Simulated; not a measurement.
# A Hubbard U under G0W0: GaN (F-43m)

How do the start's gap and the G0W0 gap of GaN (F-43m) follow the U on Ga d?

Calculated with an electronic-structure code; G0W0 on a series of starts, plane waves, PAW.

**Experimental background.**

- Gap 3.23 eV: absorption onset (direct gap at Gamma) of unexcited film, from imaginary part of dielectric function; spectroscopic ellipsometry (steady-state reference of time-resolved measurement); 300 K; film on 3C-SiC/Si(001) (“Femtosecond pump-probe absorption edge spectroscopy of cubic GaN”, 2022, arxiv:2206.02223).

### 1. Set-up

The structure is cubic, space group F-43m (No. 216). The conventional cell has a = 4.507 Å, b = 4.507 Å, c = 4.507 Å, α = 90.00°, β = 90.00°, γ = 90.00°. Ga has 4 N at 1.95 Å nearest. Nearest to N lie 4 Ga at 1.95 Å. Farther neighbours and most contacts between anions are not listed.

The cell and positions are those that the Materials Project relaxed with its own functionals (PBE, PBE+U or r2SCAN), kept fixed. This is not the form that GaN usually takes at ambient conditions.

### 2. Start PBE

G0W0 replaces the xc potential by the self-energy, built once from these orbitals. Only a window of levels is corrected, while the sums run over the empty bands that the input names. This step takes PAW set soft_1 files.

This step: G0W0 on PBE, plane waves, PAW; PAW set soft_1.

input.yaml reads:

```yaml
crystal:
  lattice:
    - [0.0, 2.2535006075, 2.2535006075]
    - [2.2535006075, 0.0, 2.2535006075]
    - [2.2535006075, 2.2535006075, 0.0]
  atoms:
    - { symbol: Ga, position: [0.0, 0.0, 0.0] }
    - { symbol: "N", position: [0.75, 0.75, 0.75] }
kpoints:
  mp_grid: { grid: [8, 8, 8] }
hamiltonian:
  xc: pbe
  pseudopotentials: { kind: paw, paw: { folder: soft_1 } }
scf:
  occupations: { method: fixed }
gw:
  n_empty_bands: 95
  ecut_chi: 150.0
  qp_bands: [v2, c2]
  qp_kpoints: band_edges
  screening: { model: contour_deformation }
```

Run with:

```sh
dft run input.yaml --threads 4 --pin off --max-ram 138240MiB --backend cuda --events-out ev --progress --plain --runs-dir out --devices 1 --max-vram 26GiB
```

Numbers of over 12 decimals in the logs are rounded to 6 here.

Log:

```text
GPUs: using 1 of 1 available (devices: 1).
Engine: dft, x86_64-unknown-linux-gnu
Pseudopotentials: kind: paw
Pseudopotential: Ga, paw, valence charge 13, recommended cutoff 420 eV (normal), soft_1/Ga.paw
Pseudopotential: N, paw, valence charge 5, recommended cutoff 420 eV (normal), soft_1/N.paw
Functional definition: PBE
  parameter kappa = 0.804
  parameter beta = 0.066725
  exchange = pbe_x(kappa = kappa, mu = beta*pi^2/3)
  correlation = pbe_c(beta = beta)
device memory: the entry about to start is reckoned to put 0.4 GiB on a device that reports 55.9 GiB free (of which the cap on the GPU budget leaves the run 26.0 GiB)
GPU FFT provider: cuFFT
GPU libraries: cuBLAS 13.8.2, cuFFT 12.4.0, cuSOLVER 12.3.4
Crystal: 2 atoms, lattice volume = 22.888 Å³
Basis set: ecut = 420 eV, 459 PW (Γ)
Bands: 13, of which v1, the nominal top of the filled ones, is band 9 counted from 1 (8 counted from 0)
Symmetry: 24 space group operations
Space group: F-43m (ITA 216), of the structure as read, at distance tolerance 2.8e-5 Å
k-points: 29 of 512 (time reversal used)
Non-local potential: Ga, projectors of the file, l = 0: 2, l = 1: 2, l = 2: 3, l = 3: 1
Non-local potential: N, projectors of the file, l = 0: 2, l = 1: 2, l = 2: 1
PAW form: soft (Blöchl's): semilocal exchange-correlation on the pseudo side does not see the compensation charge
PAW one-centre angular grid: Ga, 590 points (default); XC on 64 Gauss nodes
PAW one-centre angular grid: N, 110 points (default); XC on 64 Gauss nodes
Initial density: superposition of atomic densities (chi_scale 0.1, normalization cell, long waves kept (reshape's long-wave potential 0.00 eV rms))
Initial wavefunctions: pseudopotential atomic-orbital guess
GPU buffer pool allocated for 13824 grid points (all kernels)
GPU transforms: local potential and band sums: pruned to the plane-wave sphere, on 24×24×24
Functional: x = pbe(κ = 0.804, μ = 0.219515), c = pbe(β = 0.066725)
SCF iter   1: F=—  HF=-4168.581794 eV  |F-HF|=—  |Δ(HF+E_count)|=         —  Δρ=1.12e-1  dr2=2.52e0  ethr=3.10e-3  ⟨swp⟩=4.0  Hψ=1730  notcnv=0  defer=41
preconditioner: auto → none  [insulator: Δε(μ)=2.563 eV  Ē_g=19.107 eV  n_scr=8 (ndim 8)  ℏωp=32.9 eV  f_vac=0.000  ε∞_Penn≈4.0]
SCF iter   2: F=—  HF=-4168.031184 eV  |F-HF|=—  |Δ(HF+E_count)|=   5.51e-1  Δρ=6.15e-2  dr2=5.33e-1  ethr=3.10e-3  ⟨swp⟩=2.2  Hψ=965  notcnv=0  defer=7
SCF iter   3: F=—  HF=-4167.907441 eV  |F-HF|=—  |Δ(HF+E_count)|=   1.24e-1  Δρ=2.05e-2  dr2=4.69e-2  ethr=2.96e-3  ⟨swp⟩=2.0  Hψ=683  notcnv=0  defer=56
SCF iter   4: F=—  HF=-4167.905378 eV  |F-HF|=—  |Δ(HF+E_count)|=   2.06e-3  Δρ=7.86e-3  dr2=6.35e-3  ethr=2.61e-4  ⟨swp⟩=2.0  Hψ=667  notcnv=0  defer=56
SCF iter   5: F=—  HF=-4167.902580 eV  |F-HF|=—  |Δ(HF+E_count)|=   2.80e-3  Δρ=7.38e-4  dr2=5.44e-5  ethr=3.53e-5  ⟨swp⟩=2.0  Hψ=678  notcnv=0  defer=56
SCF iter   6: F=—  HF=-4167.902616 eV  |F-HF|=—  |Δ(HF+E_count)|=   3.67e-5  Δρ=2.18e-4  dr2=5.39e-6  ethr=3.02e-7  ⟨swp⟩=2.0  Hψ=911  notcnv=0  defer=56
SCF iter   7: F=-4167.902617 eV  HF=-4167.902617 eV  |F-HF|=3.61e-8  |Δ(HF+E_count)|=   1.03e-6  Δρ=2.70e-5  dr2=7.09e-8  ethr=5.56e-10  ⟨swp⟩=3.8  Hψ=1617  notcnv=0
SCF 1 converged in 7 iterations: F = -4167.902617 eV  dr2 = 7.09e-8
[...]
device memory: the entry about to start is reckoned to put 0.5 GiB on a device that reports 55.9 GiB free (of which the cap on the GPU budget leaves the run 26.0 GiB)
NSCF: frozen V_eff on 29 k-points, pencils in batches of 32, up to order 52
[...]
device memory: the entry about to start is reckoned to put 2.1 GiB on a device that reports 55.9 GiB free (of which the cap on the GPU budget leaves the run 26.0 GiB)
NSCF: frozen V_eff on 29 k-points
G₀W₀ screening: q 1/29
[... further progress lines ...]
SCF converged after 7 iterations
Free energy (F): -4167.902617 eV
Harris-Foulkes:  -4167.902617 eV  (|F-HF|=3.61e-8)
Internal energy: -4167.902617 eV  (E = F + TS)
E sigma→0 (E₀):  -4167.902617 eV
Fermi energy:    9.638843 eV
--- Per-component energies (eV) ---
  E_band       = -5.808964
  E_kinetic    = 240.839204
  E_local      = -1414.425237  (includes V_loc(G=0)·N_el)
  E_nonlocal   = -54.742025
  E_hartree    = 894.719831
  E_xc         = -122.351662
  E_vxc        = -130.981905  (∫ρ·V_xc dr)
  E_paw        = -2124.508588  (= ΣΔE_a)
  E_vpaw       = -435.945041  (= ΣTr[D̂ρ^β])
  E_aug_tail   = 0.000814  (compensation charges beyond the density's cutoff)
  E_ewald      = -1587.434954
  E_smearing   = -0.000000  (= −TS)
  E_closure    = 0.000000  (closes the sum)
  Σ components = -4167.902617   (vs F -4167.902617, Δ=0.00e0)
--- Band table (eV; the first three rows and the last of 29) ---
  k-point 0: bands = [... 5 lower, -3.5294, 9.6388, 9.6388, 9.6388, 11.3572, 19.9567, 19.9567, 19.9567]
  k-point 1: bands = [... 5 lower, -3.5310, 8.1112, 9.4773, 9.4773, 12.5080, 19.2461, 20.1936, 20.1936]
  k-point 2: bands = [... 5 lower, -3.4737, 5.7842, 9.1189, 9.1189, 13.6982, 18.4235, 20.4109, 20.4109]
  k-point 28: bands = [... 5 lower, -1.5531, 3.9466, 5.9490, 6.0042, 15.8595, 18.0264, 19.9071, 20.7508]
--- G₀W₀: contour deformation, 7 samples at zero and on the imaginary axis and 4 off it, 512 q-points, 95 empty bands' worth ---
  eigenvalues of the whole cell's RPA ε∞ on this k-mesh (on a slab, of 1 + 4πα/V) = 5.9507, 5.9507, 5.9507; static W/v taken at q = 0 is 0.168047
  bands read: the sum over 104 bands ends inside a degenerate multiplet in 3 slots, whose members it reads at an even weight; the widest, k=0: bands 103 to 105 (counted from 1) at 2/3 each
  gw.qp_kpoints: band_edges: 12 of 29 stored k-points solved, in 1 pass; an edge of the gap read off the rows below is read off those points alone
    valence top: of the k-points left out ik 10 came nearest to being solved in a further pass, in band 9 (counted from 1, as in the quasiparticle table): it holds the edge there only if its correction is more favourable than any solved in that band by at least 0.569 eV; those differ by 0.264 eV
    conduction bottom: of the k-points left out ik 18 came nearest to being solved in a further pass, in band 10 (counted from 1, as in the quasiparticle table): it holds the edge there only if its correction is more favourable than any solved in that band by at least 2.063 eV; those differ by 0.589 eV
    ik  band        ε_KS         Σx   Σc(E_QP)       V_xc       Z   E_QP_lin       E_QP  E_QP is
     0     8      9.6388   -23.8388     2.9478   -20.2676  0.7691     9.0101     9.0156  root
     0     9      9.6388   -23.8388     2.9478   -20.2676  0.7691     9.0101     9.0156  root
     0    10     11.3572   -11.6138    -3.5990   -15.7131  0.8046    11.8600    11.8575  root
     0    11     19.9567    -7.8851    -5.3559   -13.9064  0.7967    20.6301    20.6222  root
     1     8      9.4773   -23.6719     2.9953   -20.0336  0.7686     8.8283     8.8343  root
     1     9      9.4773   -23.6719     2.9953   -20.0336  0.7686     8.8283     8.8343  root
     1    10     12.5080   -12.2416    -3.6065   -16.3961  0.7956    13.0593    13.0560  root
     1    11     19.2461    -8.0942    -5.3316   -14.1026  0.7945    19.9312    19.9229  root
     2     8      9.1189   -23.3098     3.0919   -19.5376  0.7673     8.4315     8.4386  root
     2     9      9.1189   -23.3098     3.0919   -19.5376  0.7673     8.4315     8.4386  root
     2    10     13.6982   -10.9491    -4.2844   -15.8821  0.7961    14.3525    14.3468  root
     2    11     18.4235    -8.7072    -5.4021   -14.8275  0.7793    19.1508    19.1417  root
     3     8      8.7966   -22.9771     3.1678   -19.1015  0.7660     8.0809     8.0889  root
     3     9      8.7966   -22.9771     3.1678   -19.1015  0.7660     8.0809     8.0889  root
[...]
23    11     16.6535    -8.6616    -4.8522   -14.0306  0.7860    17.1752    17.1702  root
    28     8      5.9490   -21.6844     3.9575   -16.7606  0.7438     4.9553     4.9828  root
    28     9      6.0042   -19.5075     3.5289   -15.0913  0.7472     5.0941     5.1169  root
    28    10     15.8595    -9.8158    -4.4729   -14.7772  0.7902    16.3520    16.3480  root
    28    11     18.0264   -11.5844    -5.8246   -18.5303  0.7595    19.1772    19.1476  root
```

Wall time 18 s (1 × NVIDIA H100 80GB HBM3 (shared by 3 runs) with 4 threads of AMD EPYC 7R13 (Zen 3), shared host); peak memory 1.1 GiB; 33 s of CPU time.

Numbers from this step:

- bands summed: 104
- RPA ε∞ on this mesh (eigenvalues): 5.951, 5.951, 5.951
- plane waves in the screening matrix: 113
- q-points in the mesh: 512
- G0W0 gap on the mesh: 2.842 eV
- k of the valence top: 0, 0, 0
- k of the conduction bottom: 0, 0, 0
- starting gap on the mesh: 1.718 eV
- Z at the valence top: 0.7691
- Z at the conduction bottom: 0.8046
- least direct G0W0 gap on the computed points: 2.842 eV

The gap on the mesh goes from 1.72 eV to 2.84 eV, a correction of +1.12 eV. Between the two edge states, bare exchange in place of the xc potential would open the gap by 7.67 eV, and correlation takes back 6.55 eV.

### 3. Start PBE+U(Ga-d,2)

A Hubbard term shifts the chosen shell in the start, and with it the screening and the orbitals.

This step: G0W0 on PBE+U, plane waves, PAW; PAW set soft_1.

Edit input.yaml of step 2 so:

```diff
@@ -12,2 +12,5 @@
   xc: pbe
+  hubbard:
+    projectors: ortho-atomic
+    sites: [{ species: Ga, l: d, u_eff: 2.0 }]
   pseudopotentials: { kind: paw, paw: { folder: soft_1 } }
```

Log:

```text
GPUs: using 1 of 1 available (devices: 1).
[...]
GPU FFT provider: cuFFT
GPU libraries: cuBLAS 13.8.2, cuFFT 12.4.0, cuSOLVER 12.3.4
Crystal: 2 atoms, lattice volume = 22.888 Å³
Basis set: ecut = 420 eV, 459 PW (Γ)
Bands: 13, of which v1, the nominal top of the filled ones, is band 9 counted from 1 (8 counted from 0)
[... 1 set-up line left out ...]
[...]
k-points: 29 of 512 (time reversal used)
[...]
GPU buffer pool allocated for 13824 grid points (all kernels)
[...]
SCF iter   1: F=—  HF=-4168.570831 eV  |F-HF|=—  |Δ(HF+E_count)|=         —  Δρ=1.12e-1  dr2=2.53e0  ethr=3.10e-3  ⟨swp⟩=4.0  Hψ=1730  notcnv=0  defer=41
[...]
SCF iter   7: F=-4167.888687 eV  HF=-4167.888687 eV  |F-HF|=2.01e-8  |Δ(HF+E_count)|=   4.01e-7  Δρ=2.14e-5  dr2=4.45e-8  ethr=5.56e-10  ⟨swp⟩=3.0  Hψ=1612  notcnv=0
SCF 1 converged in 7 iterations: F = -4167.888687 eV  dr2 = 4.45e-8
[...]
Occupation matrices written to <dir>
[...]
0     8      9.6185   -23.6546     2.9187   -20.1328  0.7693     9.0105     9.0155  root
     0     9      9.6185   -23.6546     2.9187   -20.1328  0.7693     9.0105     9.0155  root
     0    10     11.3593   -11.6064    -3.5981   -15.7088  0.8051    11.8660    11.8635  root
     0    11     19.9602    -7.8804    -5.3504   -13.9017  0.7972    20.6392    20.6313  root
     1     8      9.4575   -23.4925     2.9667   -19.9024  0.7689     8.8287     8.8342  root
     1     9      9.4575   -23.4925     2.9667   -19.9024  0.7689     8.8287     8.8342  root
     1    10     12.5086   -12.2215    -3.6089   -16.3840  0.7960    13.0654    13.0622  root
     1    11     19.2491    -8.0881    -5.3268   -14.0970  0.7949    19.9396    19.9312  root
[...]
28     8      5.9315   -21.4813     3.9250   -16.6066  0.7440     4.9560     4.9819  root
    28     9      6.0045   -19.5036     3.5234   -15.0904  0.7478     5.0921     5.1146  root
    28    10     15.8564    -9.7555    -4.4780   -14.7282  0.7906    16.3551    16.3511  root
    28    11     18.0302   -11.5779    -5.8194   -18.5251  0.7600    19.1873    19.1579  root
[key lines of the parts left out:]
SCF converged after 7 iterations
Free energy (F): -4167.888687 eV
Fermi energy:    9.618540 eV
```

The job ended after 15 s (1 × NVIDIA H100 80GB HBM3 (shared by 3 runs) with 4 threads; peak memory 1.1 GiB; 29 s of CPU time).

Numbers from this step:

```
bands summed                                 : 104
RPA ε∞ on this mesh (eigenvalues)            : 5.915, 5.915, 5.915
plane waves in the screening matrix          : 113
q-points in the mesh                         : 512
G0W0 gap on the mesh                         : 2.848 eV
k of the valence top                         : 0, 0, 0
k of the conduction bottom                   : 0, 0, 0
starting gap on the mesh                     : 1.741 eV
Z at the valence top                         : 0.7693
Z at the conduction bottom                   : 0.8051
least direct G0W0 gap on the computed points : 2.848 eV
```

Against the run with 8×8×8 mesh, 95 empty bands, screening to 150 eV, PAW set soft_1 files on PBE, the gap moves by +0.006 eV, while the start moved by +0.02 eV.

### 4. Start PBE+U(Ga-d,4)

Edit input.yaml of step 3 so:

```diff
@@ -14,3 +14,3 @@
     projectors: ortho-atomic
-    sites: [{ species: Ga, l: d, u_eff: 2.0 }]
+    sites: [{ species: Ga, l: d, u_eff: 4.0 }]
   pseudopotentials: { kind: paw, paw: { folder: soft_1 } }
```

Log:

```text
GPUs: using 1 of 1 available (devices: 1).
[...]
GPU FFT provider: cuFFT
GPU libraries: cuBLAS 13.8.2, cuFFT 12.4.0, cuSOLVER 12.3.4
Crystal: 2 atoms, lattice volume = 22.888 Å³
Basis set: ecut = 420 eV, 459 PW (Γ)
Bands: 13, of which v1, the nominal top of the filled ones, is band 9 counted from 1 (8 counted from 0)
[... 1 set-up line left out ...]
[...]
k-points: 29 of 512 (time reversal used)
[...]
1    11     19.2519    -8.0824    -5.3224   -14.0917  0.7954    19.9473    19.9388  root
[...]
28     8      5.9170   -21.3200     3.9003   -16.4815  0.7442     4.9539     4.9788  root
    28     9      6.0049   -19.5008     3.5187   -15.0897  0.7482     5.0903     5.1125  root
    28    10     15.8535    -9.7010    -4.4825   -14.6835  0.7910    16.3575    16.3535  root
    28    11     18.0337   -11.5720    -5.8146   -18.5202  0.7605    19.1967    19.1674  root
[key lines of the parts left out:]
SCF converged after 7 iterations
Free energy (F): -4167.875817 eV
Fermi energy:    9.600786 eV
```

Wall time 17 s (1 × NVIDIA H100 80GB HBM3 (shared by 3 runs) with 4 threads); peak memory 1.1 GiB.

This step gave:

| Quantity | Value |
| --- | --- |
| bands summed | 104 |
| RPA ε∞ on this mesh (eigenvalues) | 5.884, 5.884, 5.884 |
| plane waves in the screening matrix | 113 |
| G0W0 gap on the mesh | 2.856 eV |
| k of the valence top | 0, 0, 0 |
| k of the conduction bottom | 0, 0, 0 |
| starting gap on the mesh | 1.760 eV |
| least direct G0W0 gap on the computed points | 2.856 eV |

Against the run with 8×8×8 mesh, 95 empty bands, screening to 150 eV, PAW set soft_1 files on PBE+U(Ga-d,2), the gap moves by +0.008 eV.

### 5. Start PBE+U(Ga-d,8)

Edit input.yaml of step 4 so:

```diff
@@ -14,3 +14,3 @@
     projectors: ortho-atomic
-    sites: [{ species: Ga, l: d, u_eff: 4.0 }]
+    sites: [{ species: Ga, l: d, u_eff: 8.0 }]
   pseudopotentials: { kind: paw, paw: { folder: soft_1 } }
```

Log:

```text
GPUs: using 1 of 1 available (devices: 1).
[...]
GPU FFT provider: cuFFT
GPU libraries: cuBLAS 13.8.2, cuFFT 12.4.0, cuSOLVER 12.3.4
Crystal: 2 atoms, lattice volume = 22.888 Å³
Basis set: ecut = 420 eV, 459 PW (Γ)
Bands: 13, of which v1, the nominal top of the filled ones, is band 9 counted from 1 (8 counted from 0)
[... 1 set-up line left out ...]
[...]
k-points: 29 of 512 (time reversal used)
[...]
1    11     19.2569    -8.0723    -5.3144   -14.0823  0.7961    19.9610    19.9525  root
[...]
28     8      5.8944   -21.0822     3.8657   -16.2914  0.7445     4.9457     4.9693  root
    28     9      6.0058   -19.4971     3.5111   -15.0888  0.7491     5.0868     5.1086  root
    28    10     15.8483    -9.6063    -4.4899   -14.6048  0.7917    16.3610    16.3569  root
    28    11     18.0400   -11.5616    -5.8062   -18.5116  0.7615    19.2136    19.1838  root
[key lines of the parts left out:]
SCF converged after 7 iterations
Free energy (F): -4167.852795 eV
Fermi energy:    9.571186 eV
```

The job ended after 17 s (1 × NVIDIA H100 80GB HBM3 (shared by 3 runs) with 4 threads; peak memory 1.1 GiB).

This step gave:

```
bands summed                                 : 104
RPA ε∞ on this mesh (eigenvalues)            : 5.832, 5.832, 5.832
plane waves in the screening matrix          : 113
G0W0 gap on the mesh                         : 2.874 eV
k of the valence top                         : 0, 0, 0
k of the conduction bottom                   : 0, 0, 0
starting gap on the mesh                     : 1.793 eV
least direct G0W0 gap on the computed points : 2.874 eV
```

Against the run with 8×8×8 mesh, 95 empty bands, screening to 150 eV, PAW set soft_1 files on PBE+U(Ga-d,4), the gap moves by +0.019 eV, while the start moved by +0.03 eV.

### 6. The series

All with 8×8×8 mesh, 95 empty bands, screening to 150 eV, PAW set soft_1 files. Times are wall times on 1 × NVIDIA H100 80GB HBM3 (shared by 3 runs) with 4 threads of AMD EPYC 7R13 (Zen 3), shared host, good to a factor of about two.

```tsv
U on Ga d (eV)	starting gap (eV)	G0W0 gap (eV)	shift (eV)	mean RPA ε∞	time
0	1.72	2.84	+1.12	5.95	18 s
2	1.74	2.85	+1.11	5.92	15 s
4	1.76	2.86	+1.10	5.88	17 s
8	1.79	2.87	+1.08	5.83	17 s
```

### 7. Results

* PBE: start 1.72 eV, G0W0 2.84 eV
* PBE+U(Ga-d,2): start 1.74 eV, G0W0 2.85 eV
* PBE+U(Ga-d,4): start 1.76 eV, G0W0 2.86 eV
* PBE+U(Ga-d,8): start 1.79 eV, G0W0 2.87 eV
* known limits: not at the basis limit; no spin-orbit coupling

What this shows: From 0 to 8 eV the starting gap changes by +0.07 eV and the G0W0 gap by +0.03 eV, while the mean ε∞ goes from 5.95 to 5.83. The correction stays positive over the whole series, so no start here reproduces itself. Against experiment, by G0W0@PBE: the direct gap of 2.84 eV lies −0.39 eV from the measured 3.23 eV (exciton, 300 K, on 3C-SiC/Si(001), 2022). An exciton line or allowed optical edge lies below the quasiparticle gap by the binding energy; a forbidden edge can push the onset above it. The fundamental gap at the top of the series is 2.87 eV. These are gaps on a coarse mesh. The calculation has static nuclei and no excitons; a measured gap holds zero-point and thermal motion, which mostly lowers it. Against the values above the computed gap that would widen the miss. Too strong a screening could explain it: the start's gap is only 1.72 eV, and one shot does not repair that. Bands and cutoff are finite, so the gap is not at the basis limit. The miss can reach some tenths of an eV and take either sign; the mesh is an error of its own. The many-body steps are scalar-relativistic: spin-orbit coupling is not in them.

[Paths, hosts, dates, memory and timing lines, banners, echoed tables and standing remarks are left out of the program output.]

[Logs are printed without paths, hosts, clocks, repeated set-up lines and the standing remarks that a program may print on its own settings, such as how far it seeks lower states.]

[Runs of the session that timed out or met a known fault of the program may be left out.]

[Cells called generated may have been cut or substituted from an entry of the Crystallography Open Database or the Materials Project.]

[Hosts, paths, dates, database ids (printed as entryN), source tags and the programs' standing remarks are cut or masked in the printed files.]
